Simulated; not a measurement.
# AlN (P6_3mc): V_N-Sr_Al, q = 0, part 2 of 2

One charge state (0) of a complex in AlN (P6_3mc), run in a cell of 72 host atoms with 1 site emptied and Sr put on another atom's site.

Plane-wave PAW DFT, r2SCAN; relaxation and single points of a defect supercell.

So far: Set-up; Relaxation, r2SCAN.

## Step 3: Single point

Level of this step: plane-wave PAW DFT, r2SCAN; single point of a neutral defect supercell on the structure relaxed with r2SCAN; PAW set soft_1.

The relaxed structure is kept and the sampling changed to a 2×2×2 shifted mesh. This run also reports how far each state near the gap is spread.

The sampling is now a 2×2×2 shifted mesh.

q0.point/input.yaml reads:

```yaml
crystal:
  checkpoint: "../q0.relax.run"
  host: checkpoint
basis:
  ecutwfc: 500
  xc_grid: 2
hamiltonian:
  xc: r2scan
  pseudopotentials: { kind: paw, paw: { folder: soft_1 } }
kpoints:
  mp_grid: { grid: [2, 2, 2], shift: [0.5, 0.5, 0.5] }
scf:
  occupations: { method: fermi_dirac, width: 0.01 }
  max_iter: 60
output:
  forces: true
  eigenvalues: true
  charged_corrections:
    epsilon: [4.49, 4.49, 4.72]
    static_epsilon: [8.15, 8.15, 9.65]
    defect_position: [0.666667, 0.5, 0.47]
  eigenstates: { localisation: true }
  populations: true
  band_densities: [{ bands: [v1, v1] }, { bands: [c1, c1] }]
  write_density: true
  write_potential: true
  volumetric_format: npy
checkpoint:
  read: "../q0.relax.run"
  write: "../q0.point.run"
  compress: false
  write_wavefunctions: false
  write_every: 100000
```

Launch:

```console
$ dft run input.yaml --threads 4 --pin off --max-ram 15073MiB --backend cpu --events-out ev --progress --plain --runs-dir out
```

Numbers of over 12 decimals in the logs are rounded to 6 here.

Output:

```text
[...]
crystal.checkpoint: the structure is that of <dir>, a `relax` run, at its step 8: its result, under r2scan at a charge of 0 e; 71 atoms read, 0 with a starting moment; crystal.structure_sha256 for this input is
[...]
Crystal: 71 atoms, lattice volume = 748.907 Å³
Basis set: ecut = 500 eV, 18913 PW (Γ), exchange–correlation on 144×144×150 points (8 copies of the dense FFT grid, shifted against one another)
Bands: 216, of which v1, the nominal top of the filled ones, is band 145 counted from 1 (144 counted from 0)
Symmetry: 1 space group operations
[...]
k-points: 4 of 8 (time reversal used)
[...]
SCF iter   6: F=-36047.323046 eV  HF=-36047.323046 eV  |F-HF|=1.09e-8  |Δ(HF+E_count)|=   1.92e-7  Δρ=2.89e-6  dr2=4.56e-8  dr2_τ=5.37e-9  ethr=3.45e-11  ⟨swp⟩=13.5  Hψ=6703  notcnv=0
SCF 1 converged in 6 iterations: F = -36047.323046 eV  dr2 = 4.56e-8
[...]
SCF converged after 6 iterations
Free energy (F): -36047.323046 eV
[...]
Internal energy: -36047.323046 eV  (E = F + TS)
E sigma→0 (E₀):  -36047.323046 eV
Fermi energy:    9.841669 eV
[...]
--- Forces (eV/Å), atoms counted from 1 ---
  atom   1  Al     0.02555789    -0.01540581    -0.03049176
  atom   2  Al    -0.03540815     0.02459827    -0.01877044
  [... 23 atoms left out ...]
  atom  26  Al     0.03887327     0.02333256     0.01356207
  [... 6 atoms left out ...]
  atom  33  Al     0.03684578    -0.00391936    -0.03635372
  atom  34  Al    -0.03356015     0.04802179    -0.01120315
  [... 1 atom left out ...]
  atom  36  Al     0.04212792    -0.00557801    -0.01380520
  [... 2 atoms left out ...]
  atom  39  N     -0.03362537     0.01440592     0.00676848
  [... 17 atoms left out ...]
  atom  57  Sr     0.00990752    -0.04411677     0.03411581
  atom  58  N      0.08879899    -0.04874009     0.00603426
  atom  59  N     -0.03545852     0.01099770    -0.00161438
  [... 3 atoms left out ...]
  atom  63  N     -0.04464031     0.02842457     0.08271593
  [... 2 atoms left out ...]
  atom  66  N      0.03848039     0.01703243     0.01282514
  [... 5 atoms left out ...]
  max |Σ_I F_I| component: 1.45e-2 eV/Å
--- Band table (eV) ---
[...]
[... further k-points left out ...]
--- Löwdin populations: 71 sites ---
  site symbol       q [e]
     0     Al      1.8516
     1     Al      1.8427
  [... 23 atoms left out ...]
    25     Al      2.1872
  [... 6 atoms left out ...]
    32     Al      2.1150
    33     Al      2.1923
  [... 1 atom left out ...]
    35     Al      1.9200
  [... 2 atoms left out ...]
    38      N      6.0484
  [... 17 atoms left out ...]
    56     Sr      8.1065
    57      N      6.1991
    58      N      6.0498
  [... 3 atoms left out ...]
    62      N      6.1788
  [... 2 atoms left out ...]
    65      N      6.1994
  [... 5 atoms left out ...]
  spilling = 0.009226 (of n_electrons = 290.000000)
--- Band densities, each state counted as filled ---
  window                                       electrons  max residual (eV)  cut levels
  bands: [v1, v1]                               2.000000             1.0e-9           0
  bands: [c1, c1]                               2.000000             1.2e-4           0
```

It took 84 s on 4 threads of Arm Neoverse V2, shared host; peak memory 3.9 GiB.

Reading the cycles: dr2 is the Hartree energy of the density residual (eV), the measure of convergence; HF is the Harris–Foulkes estimate of the energy, which meets the free energy F at convergence.

Under r2SCAN at a 2×2×2 shifted mesh the largest force component on this structure is 0.09 eV/Å.

From eigenstates.tsv, first k-point; energies on the run's zero. The participation number counts the atoms that a state is spread over, of 71; bands count from 0.

```csv
spin,band,energy (eV),occupation,participation,largest share on,share
both,139,6.703,2.00,35.5,N66,0.06
both,140,6.758,2.00,30.2,N58,0.09
both,141,7.131,2.00,8.1,N66,0.27
both,142,7.423,2.00,4.3,N63,0.46
both,143,7.575,2.00,6.0,N58,0.30
both,144,8.235,2.00,11.1,Al34,0.16
both,145,11.459,0.00,11.6,Al33,0.18
both,146,11.568,0.00,10.0,Al34,0.17
both,147,12.949,0.00,50.4,Sr57,0.06
both,148,12.995,0.00,59.8,Sr57,0.05
both,149,13.095,0.00,54.6,Sr57,0.06
```

Under r2SCAN at the first k-point of a 2×2×2 shifted mesh, the highest filled state is spread over 11 of 71 atoms, and the lowest empty one, 3.22 eV above it, is spread over 12 of 71 atoms.

Valence electrons by atom (Löwdin), nearest atoms first, with the excess over far atoms of the same element, which can also hold differences between inequivalent host sites (the log counts sites from 0):

```csv
atom,distance from the centre (Å),electrons,excess
Sr57,0.72,8.107,-
Al34,2.44,2.192,0.331
Al26,2.44,2.187,0.326
Al33,2.53,2.115,0.253
N58,2.65,6.199,0.126
N66,2.67,6.199,0.127
N63,2.72,6.179,0.106
N59,2.87,6.050,-0.023
```

Smooth density of the highest filled band in the ab plane at fractional z = 0.470, through the centre, with atoms of Al and N and Sr within 0.45 Å of it.

Values in Å⁻³, 13 rows by 16 columns, each cell a mean:
```
0.00 0.00 0.01 0.00 0.00 0.00 0.00 0.00 0.00 0.00 0.00 0.00 0.00 0.00 0.00 0.00
0.00 0.00 0.00 0.00 0.00 0.00 0.00 0.00 0.01 0.01 0.00 0.00 0.00 0.00 0.01 0.01
0.00 0.00 0.00 0.00 0.00 0.00 0.00 0.00 0.01 0.01 0.00 0.00 0.00 0.01 0.03 0.01
0.00 0.00 0.00 0.00 0.00 0.00 0.00 0.00 0.01 0.01 0.00 0.00 0.01 0.02 0.01 0.00
0.00 0.00 0.00 0.00 0.00 0.00 0.00 0.00 0.00 0.01 0.00 0.00 0.01 0.01 0.01 0.00
0.00 0.00 0.00 0.00 0.00 0.00 0.00 0.01 0.05 0.05 0.01 0.02 0.01 0.03 0.00 0.00
0.00 0.00 0.02 0.02 0.03 0.01 0.02 0.09 0.13 0.07 0.01 0.03 0.01 0.01 0.03 0.01
0.00 0.01 0.03 0.03 0.03 0.01 0.06 0.13 0.14 0.07 0.01 0.00 0.01 0.02 0.02 0.01
0.00 0.00 0.00 0.01 0.00 0.01 0.06 0.12 0.11 0.04 0.01 0.00 0.00 0.00 0.01 0.00
0.00 0.00 0.00 0.00 0.00 0.00 0.02 0.03 0.02 0.01 0.00 0.00 0.00 0.00 0.00 0.00
0.00 0.00 0.00 0.01 0.04 0.01 0.00 0.00 0.01 0.02 0.00 0.00 0.00 0.00 0.00 0.00
0.00 0.00 0.01 0.02 0.02 0.01 0.00 0.00 0.01 0.01 0.00 0.00 0.00 0.00 0.01 0.00
0.00 0.01 0.03 0.02 0.00 0.00 0.00 0.00 0.01 0.01 0.00 0.00 0.00 0.00 0.00 0.00
```
Columns run along a (9.3 Å), rows up along b (9.3 Å). Atoms in or near the plane, at fractional coordinates: Al at (0.11, 0.22), N at (0.22, 0.11), Al at (0.11, 0.55), N at (0.22, 0.44), Al at (0.11, 0.89), N at (0.22, 0.78), Al at (0.43, 0.22), N at (0.56, 0.12), Al at (0.43, 0.55), Al at (0.45, 0.89), N at (0.56, 0.77), Al at (0.78, 0.22), N at (0.89, 0.11), Sr at (0.75, 0.54) and more.

Smooth density of the lowest empty band in the ab plane at fractional z = 0.470, through the centre, with atoms of Al and N and Sr within 0.45 Å of it.

Ten steps, logarithmic in the rise over the least value, from '_' (0.00 × 1e-2 Å⁻³) to '@' (8.74 × 1e-2 Å⁻³), each cell a mean:
```
____......______________..::::::....__________......
______..________________..::::::..__________..::::..
________________________..::::::__________..::--::..
::..____________________..::::..__________..::--::::
::..________..__________....::....__________..::----
..________....____________..::--..____________::::..
__________________________::::..____....____________
________________________........::::::....--==--::__
____________________......::--------::..==####++--..
__..____________........::==++++==----::%%@@%%**::__
::..____..____..::....::==****++==------@@@@##==__..
::..__........--::..::++######++==--==::##**==..::--
..__......::++==::==**%%%%%%##++------..::::__::----
______....==**----**%%@@@@%%##++==----::______::::..
________::==--::++##%%@@@@%%##++==--::..____::--::..
______........==**##%%@@%%%%##++--::....__..::--::..
__________..--++**##%%%%####**==::....____..::::..__
__________..::==++****++======::..__________....____
____________....------::::::::..____________________
________..::==--::..........::::..__________________
______..::++**++--::......::::::..__________......__
________..--==--::......__......______________....__
________....______________..::......________________
______..::..____________..::::::....________________
```
Columns run along a (9.3 Å), rows up along b (9.3 Å). Atoms in or near the plane, at fractional coordinates: Al at (0.11, 0.22), N at (0.22, 0.11), Al at (0.11, 0.55), N at (0.22, 0.44), Al at (0.11, 0.89), N at (0.22, 0.78), Al at (0.43, 0.22), N at (0.56, 0.12), Al at (0.43, 0.55), Al at (0.45, 0.89), N at (0.56, 0.77), Al at (0.78, 0.22), N at (0.89, 0.11), Sr at (0.75, 0.54) and more.

Electrostatic potential energy in the ab plane at fractional z = 0.470, through the centre, with atoms of Al and N and Sr within 0.45 Å of it. With pseudopotentials it is smooth inside the atoms' cores, unlike the true potential.

Ten even steps from '_' (-35 eV) to '@' (11 eV), each cell a mean:
```
@@@@##******%%@@@@@@%%******##%%@@@@@@##******##@@@@
@@####%%##**%%@@@@%%**##%%****@@@@@@##**%%%%**##@@@@
##**@@@@####@@@@@@####@@%%**##@@@@%%**%%@@%%**%%##%%
##**####**##++++##**####**####++####**####****==--++
##****####::__--####****##++....++%%****##%%++::--##
@@%%%%%%++__..**@@%%%%%%%%--__::##@@%%%%@@@@**++##@@
@@@@@@@@**==**@@@@@@@@@@%%====##@@@@@@@@@@@@%%@@@@@@
@@@@@@%%####@@@@@@@@@@@@%%##%%@@@@@@@@%%%%%%%%@@@@@@
@@@@##******%%@@@@@@%%******##@@@@@@%%++----**%%@@@@
@@####%%##**%%@@@@%%**####**##%%@@##==______++%%@@@@
##**@@@@####%%@@%%**##@@%%**##@@%%++________**@@@@@@
##**%%##**##++**##**%%%%**##@@@@##::______==%%@@%%%%
##****##**::..==##******##@@@@@@##--....++%%%%++--**
%%%%%%%%==__..**%%%%%%%%@@@@@@@@%%##**##%%@@++..::##
@@@@@@%%++==**@@@@@@@@@@@@@@@@@@%%%%%%@@@@%%++==##@@
@@@@@@%%####@@@@@@@@@@@@%%%%%%@@@@@@@@@@@@%%##%%@@@@
@@%%##******%%@@@@@@%%******##%%@@@@@@%%******##@@@@
@@**##%%##**%%@@@@%%**####**##@@@@@@%%**%%%%**##@@@@
##**@@@@**##@@@@%%**%%@@%%**%%@@@@%%**##@@%%**%%@@@@
****%%##**##++**##**##%%**##**==**##**####**##**++##
##****##**::__--##******##++..__++%%******##--__::##
%%%%%%%%==__..**%%%%%%%%##::__::%%@@%%%%@@**..__==%%
@@@@@@@@++==##@@@@@@@@@@%%++++%%@@@@@@@@@@**==++@@@@
@@@@@@%%##%%@@@@@@@@@@@@%%##%%@@@@@@@@@@%%####%%@@@@
```
Columns run along a (9.3 Å; values clipped at the 3rd and 97th percentile), rows up along b (9.3 Å). Atoms in or near the plane, at fractional coordinates: Al at (0.11, 0.22), N at (0.22, 0.11), Al at (0.11, 0.55), N at (0.22, 0.44), Al at (0.11, 0.89), N at (0.22, 0.78), Al at (0.43, 0.22), N at (0.56, 0.12), Al at (0.43, 0.55), Al at (0.45, 0.89), N at (0.56, 0.77), Al at (0.78, 0.22), N at (0.89, 0.11), Sr at (0.75, 0.54) and more.

From the caveats of place-levels on the r2SCAN run of this state at a 2×2×2 shifted mesh, each cut to its opening words:

- charge 0: the far atoms show a dipole or second moment of the defect's charge, for which the correction takes or leaves out 0.08 eV: further moments aren't read, and the [...]

## Step 4: Outcome

| Quantity | Value |
| --- | --- |
| charge | 0 |
| total moment | none, the run has no spin polarisation |
| energy gained in the first finished relaxation of this state as set up | 8.10 eV, from the randomly displaced start |
| largest displacement from the ideal sites | 0.38 Å |
| atoms nearest to the centre | Sr 0.72, Al 2.44, Al 2.44, Al 2.53, N 2.65, N 2.67, N 2.72 Å |
| highest filled state at the first k-point | spread over 11 of 71 atoms |
| lowest empty state at the first k-point | 3.22 eV above it, spread over 12 of 71 atoms |

In words: At charge 0 the cell relaxes by 8.10 eV from its start (a figure that depends in part on that start) in its first finished relaxation; after the last one (r2SCAN) atoms stand up to 0.38 Å from the ideal sites; at the first k-point the highest filled state is spread over 11 of 71 atoms and the lowest empty one lies 3.22 eV above it. place-levels (r2SCAN) holds charge 0 at 0 μB (lowest) and 2 μB (1.80 eV over the lowest), and puts (+1/0) at 1.84 eV and (0/−1) at 4.08 eV above the valence top, with a gap of 4.88 eV. The energy fell by 8.099 eV from the randomly displaced start; against the sites as typed, N63 ends farthest off, by 0.38 Å, once the mean shift is taken out. Limits: r2SCAN makes the gap too small and tends to spread out bound carriers.

[Logs are printed without paths, hosts, clocks, repeated set-up lines and the standing remarks that a program may print on its own settings, such as how far it seeks lower states.]

[Hosts, paths, dates, database ids (printed as entryN), source tags and the programs' standing remarks are cut or masked in the printed files.]

[A defect's name tells the site on which it was built; relaxed atoms can leave that site.]

[For some hosts the program warned that the k-mesh of the response run may be too coarse for force constants and the static dielectric constant; such warnings are not shown here.]
